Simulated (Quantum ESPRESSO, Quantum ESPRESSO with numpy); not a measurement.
# SrO: band edges against volume, part 3 of 3

How do the gap and the masses of SrO follow its volume? The cell was relaxed beforehand at this level; its volume lies 3.5 % over that of the starting entry.

Quantum ESPRESSO 7.5; DFT PBE, scalar-relativistic, plane waves, SSSP efficiency pseudopotentials.

So far, gap (eV): step 4 (band edges, V/V0 = 1) 3.33; step 10 (cell volume -4.0 %) 3.31; step 12 (cell volume +4.0 %) 3.34; step 14 (cell volume -6.0 %) 3.30; step 16 (cell volume +6.0 %) 3.34.

The database entry behind the starting cell differs from later determinations by our own check (about 0.5 % short), so it need not match the best structure at ambient conditions.

## 17. Cell, V/V0 = 0.91

The cell differs from the one that the last finished run ended in (a 3.743 → 3.558 Å, b 3.743 → 3.558 Å, c 3.743 → 3.558 Å).

File scf.in:

```
 &control
    calculation='scf',
    prefix='x',
    outdir='./tmp',
    pseudo_dir='./pseudo',
    tprnfor=.true.,
    tstress=.true.,
 /
 &system
    ibrav=0,
    nat=2,
    ntyp=2,
    ecutwfc=60.0,
    ecutrho=480.0,
    occupations='smearing',
    smearing='gaussian',
    degauss=0.001,
 /
 &electrons
    conv_thr=1.0d-10,
    mixing_beta=0.7,
    electron_maxstep=100,
 /
ATOMIC_SPECIES
 Sr     87.6200  Sr.upf
 O      15.9990  O.upf
CELL_PARAMETERS angstrom
     0.000000000    2.515616372    2.515616372
     2.515616372    0.000000000    2.515616372
     2.515616372    2.515616372    0.000000000
ATOMIC_POSITIONS crystal
 Sr     0.500000000   0.500000000   0.500000000
 O      0.000000000   0.000000000   0.000000000
K_POINTS automatic
 6 6 6 0 0 0
```

Launch:

```bash
> OMP_NUM_THREADS=1 mpirun -n 4 pw.x -nk 4 -in scf.in > scf.out
```

The log of the run:

```text
[banner, memory and clock lines left out]
Program PWSCF v.7.5

     file O.upf: wavefunction(s)  2P renormalized
     Message from routine setup:
     using ibrav=0 with symmetry is DISCOURAGED, use correct ibrav instead

     G-vector sticks info

     bravais-lattice index     =            0
     lattice parameter (alat)  =       6.7229  a.u.
     unit-cell volume          =     214.8621 (a.u.)^3
     number of atoms/cell      =            2
[...]
Computing stress (Cartesian axis) and pressure

     negative rho (up, down):  6.596E-02 0.000E+00
          total   stress  (Ry/bohr**3)                   (kbar)     P=       98.98
   0.00067288   0.00000000   0.00000000           98.98        0.00        0.00
   0.00000000   0.00067288  -0.00000000            0.00       98.98       -0.00
   0.00000000   0.00000000   0.00067288            0.00        0.00       98.98

     XML data file, charge density, pseudopotentials, collected wavefunctions
[key lines of the parts left out:]
!    total energy              =    -112.06223937 Ry
the Fermi energy is     9.5646 ev
convergence has been achieved in  15 iterations
```

Elapsed: 7.2 s, on 4 MPI ranks of Intel Xeon Platinum 8488C (Sapphire Rapids), shared host; peak memory 0.26 GiB.

The pressure is 9.90 GPa.

The run ends at a pressure of 9.90 GPa.

## 18. Band edges, V/V0 = 0.91

File bands.in:

```
 &control
  verbosity = 'high'
    calculation='bands',
    prefix='x',
    outdir='./tmp',
    pseudo_dir='./pseudo',
 /
 &system
  nbnd = 16
    ibrav=0,
    nat=2,
    ntyp=2,
    ecutwfc=60.0,
    ecutrho=480.0,
    occupations='smearing',
    smearing='gaussian',
    degauss=0.001,
 /
 &electrons
  diago_full_acc = .true.
  diago_thr_init = 1.0d-9
    conv_thr=1.0d-10,
    mixing_beta=0.7,
    electron_maxstep=100,
 /
ATOMIC_SPECIES
 Sr     87.6200  Sr.upf
 O      15.9990  O.upf
CELL_PARAMETERS angstrom
     0.000000000    2.515616372    2.515616372
     2.515616372    0.000000000    2.515616372
     2.515616372    2.515616372    0.000000000
ATOMIC_POSITIONS crystal
 Sr     0.500000000   0.500000000   0.500000000
 O      0.000000000   0.000000000   0.000000000
K_POINTS crystal
 212
   0.000000000  0.500000000  0.500000000 1
   0.000000000  0.516014911  0.516014911 1
   0.016014911  0.500000000  0.516014911 1
   0.016014911  0.516014911  0.500000000 1
   0.011324252  0.511324252  0.522648505 1
  -0.011324252  0.511324252  0.500000000 1
   0.011324252  0.522648505  0.511324252 1
  -0.011324252  0.500000000  0.511324252 1
      [... 204 more points cut here ...]
```

Launch:

```bash
> OMP_NUM_THREADS=1 mpirun -n 4 pw.x -nk 4 -in bands.in > bands.out
```

The log of the run:

```text
[banner, memory and clock lines left out]
Program PWSCF v.7.5

     file O.upf: wavefunction(s)  2P renormalized

     Atomic positions and unit cell read from directory:
     ./tmp/x.save/

     Message from routine setup:
     using ibrav=0 with symmetry is DISCOURAGED, use correct ibrav instead

     G-vector sticks info

     bravais-lattice index     =            0
     lattice parameter (alat)  =       6.7229  a.u.
     unit-cell volume          =     214.8621 (a.u.)^3
     number of atoms/cell      =            2
     number of atomic types    =            2
[...]
k = 0.7298 0.0000-0.0000 (  1688 PWs)   bands (ev):

   -23.0427  -6.3796  -5.9747  -5.2900  -5.2900   8.5293   8.7872   8.7872
[...]
k = 0.7071 0.0226 0.0000 (  1684 PWs)   bands (ev):

[...]
k = 0.7071 0.0000 0.0226 (  1684 PWs)   bands (ev):

[...]
[... levels at further points cut ...]
          k = 0.7333-0.0262-0.0262 (  1690 PWs)   bands (ev):

   -23.0428  -6.4201  -5.9632  -5.2866  -5.2548   8.5233   8.7577   8.7711
    12.1351  17.1975  19.4937  19.5059  20.4649  20.7434  23.4748  26.0794

     XML data file, pseudopotentials, collected wavefunctions
```

The job ended after 15 s (4 MPI ranks; peak memory 0.26 GiB).

Principal masses from central differences at 0.008 and 0.03 1/Å; none where several bands meet, where no mass tensor could be fitted or where the gap at the point is too small for a parabola; 0.04 and 0.08 1/Å away from Γ, extrapolated to zero step, since the plane-wave count jumps with k. Band extrema:

| band | point | k1 | k2 | k3 | valleys in the zone | degeneracy | E - E_VBM (eV) | direct gap there (eV) | m1 (m_e) | m2 (m_e) | m3 (m_e) | DOS mass of one valley (m_e) | conductivity mass (m_e) | non-parabolicity (1/eV) |
| --- | --- | --- | --- | --- | --- | --- | --- | --- | --- | --- | --- | --- | --- | --- |
| conduction | X | 0 | 0.5 | 0.5 | 3 | 1 | 3.273 | 3.298 | 0.383 | 0.383 | 1.21 | 0.562 | 0.496 | - |
| conduction | Γ | 0 | 0 | 0 | 1 | 1 | 4.5 | 4.5 | 0.346 | 0.346 | 0.346 | 0.346 | 0.346 | - |
| valence | Γ | 0 | 0 | 0 | 1 | 3 | 0 | 4.5 | - | - | - | - | - | - |
| valence | X | 0 | 0.5 | 0.5 | 3 | 2 | -0.0254 | 3.298 | - | - | - | - | - | - |

The gap is 3.273 eV, -53 meV against the first member of the series.

## 19. Cell, V/V0 = 0.88

The cell differs from the one that the last finished run ended in (a 3.558 → 3.518 Å, b 3.558 → 3.518 Å, c 3.558 → 3.518 Å).

Changes to scf.in since step 17:

```diff
@@ -27,5 +27,5 @@
 CELL_PARAMETERS angstrom
-     0.000000000    2.515616372    2.515616372
-     2.515616372    0.000000000    2.515616372
-     2.515616372    2.515616372    0.000000000
+     0.000000000    2.487662766    2.487662766
+     2.487662766    0.000000000    2.487662766
+     2.487662766    2.487662766    0.000000000
 ATOMIC_POSITIONS crystal
```

Launch:

```bash
> OMP_NUM_THREADS=1 mpirun -n 4 pw.x -nk 4 -in scf.in > scf.out
```

The log of the run:

```text
[banner, memory and clock lines left out]
Program PWSCF v.7.5

     file O.upf: wavefunction(s)  2P renormalized
     Message from routine setup:
     using ibrav=0 with symmetry is DISCOURAGED, use correct ibrav instead

     G-vector sticks info

     bravais-lattice index     =            0
     lattice parameter (alat)  =       6.6482  a.u.
     unit-cell volume          =     207.7787 (a.u.)^3
     number of atoms/cell      =            2
[...]
Computing stress (Cartesian axis) and pressure

     negative rho (up, down):  6.596E-02 0.000E+00
          total   stress  (Ry/bohr**3)                   (kbar)     P=      144.77
   0.00098414  -0.00000000  -0.00000000          144.77       -0.00       -0.00
  -0.00000000   0.00098414  -0.00000000           -0.00      144.77       -0.00
  -0.00000000  -0.00000000   0.00098414           -0.00       -0.00      144.77

     XML data file, charge density, pseudopotentials, collected wavefunctions
[key lines of the parts left out:]
!    total energy              =    -112.05630701 Ry
the Fermi energy is    10.2169 ev
convergence has been achieved in  14 iterations
```

It took 5.8 s on 4 MPI ranks; peak memory 0.26 GiB.

The pressure is 14.48 GPa.

The run ends at a pressure of 14.48 GPa.

## 20. Band edges, V/V0 = 0.88

File bands.in:

```
 &control
  verbosity = 'high'
    calculation='bands',
    prefix='x',
    outdir='./tmp',
    pseudo_dir='./pseudo',
 /
 &system
  nbnd = 16
    ibrav=0,
    nat=2,
    ntyp=2,
    ecutwfc=60.0,
    ecutrho=480.0,
    occupations='smearing',
    smearing='gaussian',
    degauss=0.001,
 /
 &electrons
  diago_full_acc = .true.
  diago_thr_init = 1.0d-9
    conv_thr=1.0d-10,
    mixing_beta=0.7,
    electron_maxstep=100,
 /
ATOMIC_SPECIES
 Sr     87.6200  Sr.upf
 O      15.9990  O.upf
CELL_PARAMETERS angstrom
     0.000000000    2.487662766    2.487662766
     2.487662766    0.000000000    2.487662766
     2.487662766    2.487662766    0.000000000
ATOMIC_POSITIONS crystal
 Sr     0.500000000   0.500000000   0.500000000
 O      0.000000000   0.000000000   0.000000000
K_POINTS crystal
 212
   0.000000000  0.500000000  0.500000000 1
   0.000000000  0.515836953  0.515836953 1
   0.015836953  0.500000000  0.515836953 1
   0.015836953  0.515836953  0.500000000 1
   0.011198417  0.511198417  0.522396834 1
  -0.011198417  0.511198417  0.500000000 1
   0.011198417  0.522396834  0.511198417 1
  -0.011198417  0.500000000  0.511198417 1
      [... 204 more points cut here ...]
```

Launch:

```bash
> OMP_NUM_THREADS=1 mpirun -n 4 pw.x -nk 4 -in bands.in > bands.out
```

The log of the run:

```text
[banner, memory and clock lines left out]
Program PWSCF v.7.5

     file O.upf: wavefunction(s)  2P renormalized

     Atomic positions and unit cell read from directory:
     ./tmp/x.save/

     Message from routine setup:
     using ibrav=0 with symmetry is DISCOURAGED, use correct ibrav instead

     G-vector sticks info

     bravais-lattice index     =            0
     lattice parameter (alat)  =       6.6482  a.u.
     unit-cell volume          =     207.7787 (a.u.)^3
     number of atoms/cell      =            2
     number of atomic types    =            2
[...]
k = 0.7295-0.0000 0.0000 (  1648 PWs)   bands (ev):

   -22.4952  -6.0341  -5.5468  -4.7804  -4.7804   9.0161   9.2263   9.2263
[...]
k = 0.7071 0.0224 0.0000 (  1644 PWs)   bands (ev):

[...]
k = 0.7071 0.0000 0.0224 (  1644 PWs)   bands (ev):

[...]
[... levels at further points cut ...]
          k = 0.7330-0.0259-0.0259 (  1636 PWs)   bands (ev):

   -22.4954  -6.0734  -5.5342  -4.7766  -4.7468   9.0095   9.1961   9.2093
    12.5129  17.8832  20.1434  20.1975  21.1562  21.4522  24.3664  26.9324

     XML data file, pseudopotentials, collected wavefunctions
```

Wall time 13 s (4 MPI ranks); peak memory 0.26 GiB.

Principal masses from central differences at 0.008 and 0.03 1/Å; none where several bands meet, where no mass tensor could be fitted or where the gap at the point is too small for a parabola; 0.04 and 0.08 1/Å away from Γ, extrapolated to zero step, since the plane-wave count jumps with k. Band extrema:

| band | point | k1 | k2 | k3 | valleys in the zone | degeneracy | E - E_VBM (eV) | direct gap there (eV) | m1 (m_e) | m2 (m_e) | m3 (m_e) | DOS mass of one valley (m_e) | conductivity mass (m_e) | non-parabolicity (1/eV) |
| --- | --- | --- | --- | --- | --- | --- | --- | --- | --- | --- | --- | --- | --- | --- |
| conduction | X | 0 | 0.5 | 0.5 | 3 | 1 | 3.236 | 3.236 | 0.375 | 0.375 | 1.2 | 0.553 | 0.487 | - |
| conduction | Γ | 0 | 0 | 0 | 1 | 1 | 4.762 | 4.768 | 0.349 | 0.349 | 0.349 | 0.349 | 0.349 | - |
| valence | Γ | 0 | 0 | 0 | 1 | 3 | -0.0066 | 4.768 | - | - | - | - | - | - |
| valence | X | 0 | 0.5 | 0.5 | 3 | 2 | 0 | 3.236 | - | - | - | - | - | - |

The gap is 3.236 eV, -90 meV against the first member of the series.

## 21. The series

This step: DFT PBE, scalar-relativistic, plane waves, SSSP efficiency pseudopotentials (Quantum ESPRESSO with numpy post-processing).

Volume imposed; symmetry fixes shape and sites; hole masses are thermal values and scatter by a few per cent. Series, by row:

| V/V0 | strain of the first free axis | strain of the second free axis | pressure (GPa) | volume (Å³/atom) | gap (eV) | VBM | CBM | electron conductivity mass (m_e) | hole conductivity mass (m_e) |
| --- | --- | --- | --- | --- | --- | --- | --- | --- | --- |
| 0.88 | - | - | 14.48 | 15.39 | 3.236 | X | X | 0.487 | 1.19 |
| 0.91 | - | - | 9.9 | 15.92 | 3.273 | Γ | X | 0.496 | 1.24 |
| 0.94 | - | - | 6.03 | 16.44 | 3.296 | Γ | X | 0.505 | 1.3 |
| 0.96 | - | - | 3.79 | 16.79 | 3.308 | Γ | X | 0.511 | 1.35 |
| 0.98 | - | - | 1.78 | 17.14 | 3.318 | Γ | X | 0.517 | 1.39 |
| 1 | - | - | -0.02 | 17.49 | 3.326 | Γ | X | 0.523 | 1.43 |
| 1.02 | - | - | -1.62 | 17.84 | 3.332 | Γ | X | 0.529 | 1.47 |
| 1.04 | - | - | -3.07 | 18.19 | 3.335 | Γ | X | 0.535 | 1.51 |
| 1.06 | - | - | -4.37 | 18.54 | 3.338 | Γ | X | 0.541 | 1.54 |

## 22. Results

| Quantity | Value |
| --- | --- |
| V/V0 = 0.88 | gap 3.236 eV, electron conductivity mass 0.487 mₑ, pressure 14.5 GPa |
| V/V0 = 0.91 | gap 3.273 eV, electron conductivity mass 0.496 mₑ, pressure 9.9 GPa |
| V/V0 = 0.94 | gap 3.296 eV, electron conductivity mass 0.505 mₑ, pressure 6.0 GPa |
| V/V0 = 0.96 | gap 3.308 eV, electron conductivity mass 0.511 mₑ, pressure 3.8 GPa |
| V/V0 = 0.98 | gap 3.318 eV, electron conductivity mass 0.517 mₑ, pressure 1.8 GPa |
| V/V0 = 1 | gap 3.326 eV, electron conductivity mass 0.523 mₑ, pressure 0.0 GPa |
| V/V0 = 1.02 | gap 3.332 eV, electron conductivity mass 0.529 mₑ, pressure -1.6 GPa |
| V/V0 = 1.04 | gap 3.335 eV, electron conductivity mass 0.535 mₑ, pressure -3.1 GPa |
| V/V0 = 1.06 | gap 3.338 eV, electron conductivity mass 0.541 mₑ, pressure -4.4 GPa |

A parabola through the 5 volumes nearest rest with the conduction minimum at X gives dE_g/dlnV = 0.33 eV at V/V0 = 1, and the pressures give a bulk modulus of 85 GPa there, so the gap moves by -4 meV/GPa. The structure type is kept, and no dislocations or phase changes relieve the strain. Masses in the series are curvatures where the edge is a single band and thermal averages where it is degenerate or crowded, so they are not all alike in kind. Semilocal functionals usually give gaps that are too small, and light masses that are too light along with them. Spin–orbit coupling is left out, which can shift and split bands of the heavier elements.

[Launcher and loader lines and one remark on files are left out of these logs.]

[Logs are printed without paths, hosts, clocks, repeated set-up lines and the standing remarks that a program may print on its own settings, such as how far it seeks lower states.]

[Hosts, paths, dates, database ids (printed as entryN), source tags and the programs' standing remarks are cut or masked in the printed files.]
